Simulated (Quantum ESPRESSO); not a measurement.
# SrMn2As2: parallel and opposed starts, part 2 of 2

Does SrMn2As2 prefer parallel or opposed moments, or none?

Quantum ESPRESSO 7.5; PBE; plane waves with GBRV 1.5 PBE potentials, no spin-orbit coupling.

So far, absolute magnetization (μB): step 2 (run 1 (ferro ++)) 6.53; step 3 (antiferromagnetic, Kohn–Sham states 34, start moments [0.0 …) 7.69.

## Step 4: Run 3, typed as antiferro q=(0,0,1/2) +−−+

The cell is doubled to 10 atoms to hold this order. The wavevector q is in fractions of the reciprocal vectors of the crystal's primitive cell, as the cells of these inputs are built from it; moments change sign between cells as cos(2π q·R).

Input file pw.in:

```
&CONTROL
  calculation = 'scf'
  prefix = 'pwscf'
  outdir = './tmp'
  pseudo_dir = './pseudo'
  disk_io = 'nowf'
/
&SYSTEM
  ibrav = 0
  celldm(1) = 8
  nat = 10
  ntyp = 4
  ecutwfc = 40
  ecutrho = 280
  nbnd = 64
  occupations = 'smearing'
  smearing = 'fd'
  degauss = 0.00734986
  nspin = 2
  starting_magnetization(1) = 0
  starting_magnetization(2) = 0.2333
  starting_magnetization(3) = -0.2333
  starting_magnetization(4) = 0
/
&ELECTRONS
  conv_thr = 2d-08
  electron_maxstep = 150
  mixing_beta = 0.3
/
ATOMIC_SPECIES
Sr     87.6200 sr_pbe_v1.uspp.F.UPF
Mn1    54.9380 mn_pbe_v1.5.uspp.F.UPF
Mn2    54.9380 mn_pbe_v1.5.uspp.F.UPF
As     74.9216 as_pbe_v1.uspp.F.UPF
CELL_PARAMETERS alat
   0.9628886845732    0.0000000000000    0.0000000000000
  -0.4814443422984    0.8338860618582    0.0000000000000
   0.0000000000000    0.0000000000000    3.4730648110561
ATOMIC_POSITIONS crystal
Sr      0.0000000000    0.0000000000    0.0000000000
Sr      0.0000000000    0.0000000000    0.5000000000
Mn1     0.6666666700    0.3333333300    0.1938415000
Mn2     0.6666666700    0.3333333300    0.6938415000
Mn2     0.3333333300    0.6666666700    0.3061585000
Mn1     0.3333333300    0.6666666700    0.8061585000
As      0.6666666700    0.3333333300    0.3589785000
As      0.6666666700    0.3333333300    0.8589785000
As      0.3333333300    0.6666666700    0.1410215000
As      0.3333333300    0.6666666700    0.6410215000
K_POINTS automatic
12 12 3 0 0 0
```

On the command line:

```console
$ OMP_NUM_THREADS=1 mpirun -n 4 pw.x -nk 4 -in pw.in > pw.out
```

The program printed:

```text
     [... lines left out ...]
Program PWSCF v.7.5 starts
     [... lines left out ...]
     number of atoms/cell      =           10
     [... lines left out ...]
     number of electrons       =       100.00
     number of Kohn-Sham states=           64
     kinetic-energy cutoff     =      40.0000  Ry
     charge density cutoff     =     280.0000  Ry
     scf convergence threshold =      2.0E-08
     [... lines left out ...]
     12 Sym. Ops., with inversion, found
     [... lines left out ...]
     number of k points=    50  Fermi-Dirac smearing, width (Ry)=  0.0073
     [... lines left out ...]
     iteration # 18     ecut=    40.00 Ry     beta= 0.30
     [... lines left out ...]
     Magnetic moment per site  (integrated on atomic sphere of radius R)
     atom   1 (R=0.306)  charge=  8.1405  magn=  0.0051
     atom   2 (R=0.306)  charge=  8.1405  magn= -0.0051
     atom   3 (R=0.237)  charge= 13.0746  magn=  3.3323
     atom   4 (R=0.237)  charge= 13.0746  magn= -3.3323
     atom   5 (R=0.237)  charge= 13.0746  magn= -3.3323
     atom   6 (R=0.237)  charge= 13.0746  magn=  3.3323
     atom   7 (R=0.237)  charge=  2.7294  magn=  0.0178
     atom   8 (R=0.237)  charge=  2.7294  magn= -0.0178
     atom   9 (R=0.237)  charge=  2.7294  magn= -0.0178
     atom  10 (R=0.237)  charge=  2.7294  magn=  0.0178
     [... lines left out ...]
     the Fermi energy is     9.8622 ev
!    total energy              =   -1146.62094258 Ry
     estimated scf accuracy    <          1.3E-09 Ry
     smearing contrib. (-TS)   =      -0.01061555 Ry
     [... lines left out ...]
     total magnetization       =     0.00 Bohr mag/cell
     absolute magnetization    =    15.37 Bohr mag/cell
     convergence has been achieved in  18 iterations
```

It took 11 min on 4 MPI ranks of Intel Xeon at 2.70GHz, shared host; peak memory 1.5 GiB.

Spin moment in the atom's sphere by atom:

| atom | spin moment in the atom's sphere (μB) |
| --- | --- |
| Sr1 | 0.01 |
| Sr2 | -0.01 |
| Mn3 | 3.33 |
| Mn4 | -3.33 |
| Mn5 | -3.33 |
| Mn6 | 3.33 |
| As7 | 0.02 |
| As8 | -0.02 |
| As9 | -0.02 |
| As10 | 0.02 |

Numbers from this step:

| Item | Value |
| --- | --- |
| smearing term TS | 0.1444 eV |
| magnetization | 0 μB |
| absolute magnetization | 15.37 μB |
| final state | antiferromagnetic |

## Step 5: Run 4 (antiferro q=(0,0,1/2) +−+−)

The cell is doubled to 10 atoms to hold this order.

pw.in, as its differences from that of step 4:

```diff
@@ -43,4 +43,4 @@
 Mn2     0.6666666700    0.3333333300    0.6938415000
-Mn2     0.3333333300    0.6666666700    0.3061585000
-Mn1     0.3333333300    0.6666666700    0.8061585000
+Mn1     0.3333333300    0.6666666700    0.3061585000
+Mn2     0.3333333300    0.6666666700    0.8061585000
 As      0.6666666700    0.3333333300    0.3589785000
```

The program printed:

```text
     [... lines left out ...]
Program PWSCF v.7.5 starts
     [... lines left out ...]
     number of atoms/cell      =           10
     [... lines left out ...]
     number of electrons       =       100.00
     number of Kohn-Sham states=           64
     kinetic-energy cutoff     =      40.0000  Ry
     charge density cutoff     =     280.0000  Ry
     scf convergence threshold =      2.0E-08
     [... lines left out ...]
     12 Sym. Ops., with inversion, found ( 6 have fractional translation)
     [... lines left out ...]
     number of k points=    50  Fermi-Dirac smearing, width (Ry)=  0.0073
     [... lines left out ...]
     iteration # 18     ecut=    40.00 Ry     beta= 0.30
     [... lines left out ...]
     Magnetic moment per site  (integrated on atomic sphere of radius R)
     atom   1 (R=0.306)  charge=  8.1442  magn=  0.0000
     atom   2 (R=0.306)  charge=  8.1442  magn=  0.0000
     atom   3 (R=0.237)  charge= 13.0942  magn=  2.8281
     atom   4 (R=0.237)  charge= 13.0943  magn= -2.8281
     atom   5 (R=0.237)  charge= 13.0942  magn=  2.8281
     atom   6 (R=0.237)  charge= 13.0943  magn= -2.8281
     atom   7 (R=0.237)  charge=  2.7006  magn= -0.0906
     atom   8 (R=0.237)  charge=  2.7006  magn=  0.0906
     atom   9 (R=0.237)  charge=  2.7006  magn= -0.0906
     atom  10 (R=0.237)  charge=  2.7006  magn=  0.0906
     [... lines left out ...]
     the Fermi energy is     9.6807 ev
!    total energy              =   -1146.55311992 Ry
     estimated scf accuracy    <       0.00000001 Ry
     smearing contrib. (-TS)   =      -0.01984017 Ry
     [... lines left out ...]
     total magnetization       =     0.00 Bohr mag/cell
     absolute magnetization    =    13.21 Bohr mag/cell
     convergence has been achieved in  18 iterations
```

The job ended after 10 min (4 MPI ranks; peak memory 1.5 GiB; 40 min of CPU time).

Read from the output:

| Property | Result |
| --- | --- |
| smearing term TS | 0.2699 eV |
| magnetization | 0 μB |
| absolute magnetization | 13.21 μB |
| final state | antiferromagnetic |
| largest moment | 2.828 μB |

## Step 6: Run 5 (no spin polarisation)

Input file pw.in:

```
&CONTROL
  calculation = 'scf'
  prefix = 'pwscf'
  outdir = './tmp'
  pseudo_dir = './pseudo'
  disk_io = 'nowf'
/
&SYSTEM
  ibrav = 0
  celldm(1) = 8
  nat = 5
  ntyp = 3
  ecutwfc = 40
  ecutrho = 280
  nbnd = 34
  occupations = 'smearing'
  smearing = 'fd'
  degauss = 0.00734986
/
&ELECTRONS
  conv_thr = 1d-08
  electron_maxstep = 150
  mixing_beta = 0.3
/
ATOMIC_SPECIES
Sr     87.6200 sr_pbe_v1.uspp.F.UPF
Mn     54.9380 mn_pbe_v1.5.uspp.F.UPF
As     74.9216 as_pbe_v1.uspp.F.UPF
CELL_PARAMETERS alat
   0.9628886845732    0.0000000000000    0.0000000000000
  -0.4814443422984    0.8338860618582    0.0000000000000
   0.0000000000000    0.0000000000000    1.7365324055280
ATOMIC_POSITIONS crystal
Sr      0.0000000000    0.0000000000    0.0000000000
Mn      0.6666666700    0.3333333300    0.3876830000
Mn      0.3333333300    0.6666666700    0.6123170000
As      0.6666666700    0.3333333300    0.7179570000
As      0.3333333300    0.6666666700    0.2820430000
K_POINTS automatic
12 12 6 0 0 0
```

The program printed:

```text
     [... lines left out ...]
Program PWSCF v.7.5 starts
     [... lines left out ...]
     number of atoms/cell      =            5
     [... lines left out ...]
     number of electrons       =        50.00
     number of Kohn-Sham states=           34
     kinetic-energy cutoff     =      40.0000  Ry
     charge density cutoff     =     280.0000  Ry
     scf convergence threshold =      1.0E-08
     [... lines left out ...]
     12 Sym. Ops., with inversion, found
     [... lines left out ...]
     number of k points=   100  Fermi-Dirac smearing, width (Ry)=  0.0073
     [... lines left out ...]
     iteration # 13     ecut=    40.00 Ry     beta= 0.30
     [... lines left out ...]
     the Fermi energy is     9.4932 ev
!    total energy              =    -573.19110527 Ry
     estimated scf accuracy    <          3.8E-09 Ry
     smearing contrib. (-TS)   =      -0.02097135 Ry
     [... lines left out ...]
     convergence has been achieved in  13 iterations
```

It took 82 s on 4 MPI ranks; peak memory 0.6 GiB; 5.4 min of CPU time.

This step gave:

| Property | Result |
| --- | --- |
| smearing term TS | 0.2853 eV |
| final state | non-magnetic (no spin polarisation) |

## Step 7: Ranking

An order is kept where moments of 0.15 μB or more survive with the typed signs; meshes match where a doubled cell samples the same k points as the first cell.

Orders:

| start | final state | typed order kept | energy over the lowest (meV a seeded atom) | largest site moment (μB) | net moment (μB a cell of the first run) | mesh matched | CPU time (s) |
| --- | --- | --- | --- | --- | --- | --- | --- |
| ferro ++ | ferromagnetic | yes | 263.7 | 2.801 | 5.927 | yes | 868.7 |
| antiferro +- | antiferromagnetic | yes | 0 | 3.325 | 0 | yes | 892.8 |
| antiferro q=(0,0,1/2) +--+ | antiferromagnetic | yes | 9.431 | 3.332 | 0 | yes | 2533 |
| antiferro q=(0,0,1/2) +-+- | antiferromagnetic | yes | 240.1 | 2.828 | 0 | yes | 2417 |
| no spin polarisation | non-magnetic | - | 821.5 | 0 | 0 | yes | 325.6 |

## Step 8: Results

| Property | Result |
| --- | --- |
| lowest state found | antiferromagnetic (from antiferro +-) |
| largest site moment | 3.33 μB |
| next state with moments | antiferromagnetic, 9.43 meV a seeded atom higher |
| state without moments | 821 meV a seeded atom higher |

What this shows: This is the lowest of 5 collinear or spinless starts, no proof of the ground state. A computed site moment is spin alone and hangs on the region that is counted: the program's spheres do not touch and miss the tail of the moment. Measured moments hold any orbital part as well, and belong to the order of the sample, which need not be the order of this run. Energies are free energies at an electronic temperature of 1160 K, which lowers moments and differences where the moments are itinerant.

Calculation against experiment:

```
        quantity  measured  in the sphere
moment (Mn) (μB)       3.6  3.33 (-7.6 %)
```

Measured values from arxiv:1605.02052 (2016).

Verdict: The moment is off by -7.6 %. No cell relaxation is part of this session.

[Logs and program files are shortened in this print: banners, set-up blocks, solver, clock and traceback lines can be left out without a mark of their own.]

[Logs are printed without paths, hosts, clocks, repeated set-up lines and the standing remarks that a program may print on its own settings, such as how far it seeks lower states.]

[Hosts, paths, dates, database ids (printed as entryN), source tags and the programs' standing remarks are cut or masked in the printed files.]

[Where a cell is said to come from a database of computed structures, the database is the Materials Project.]
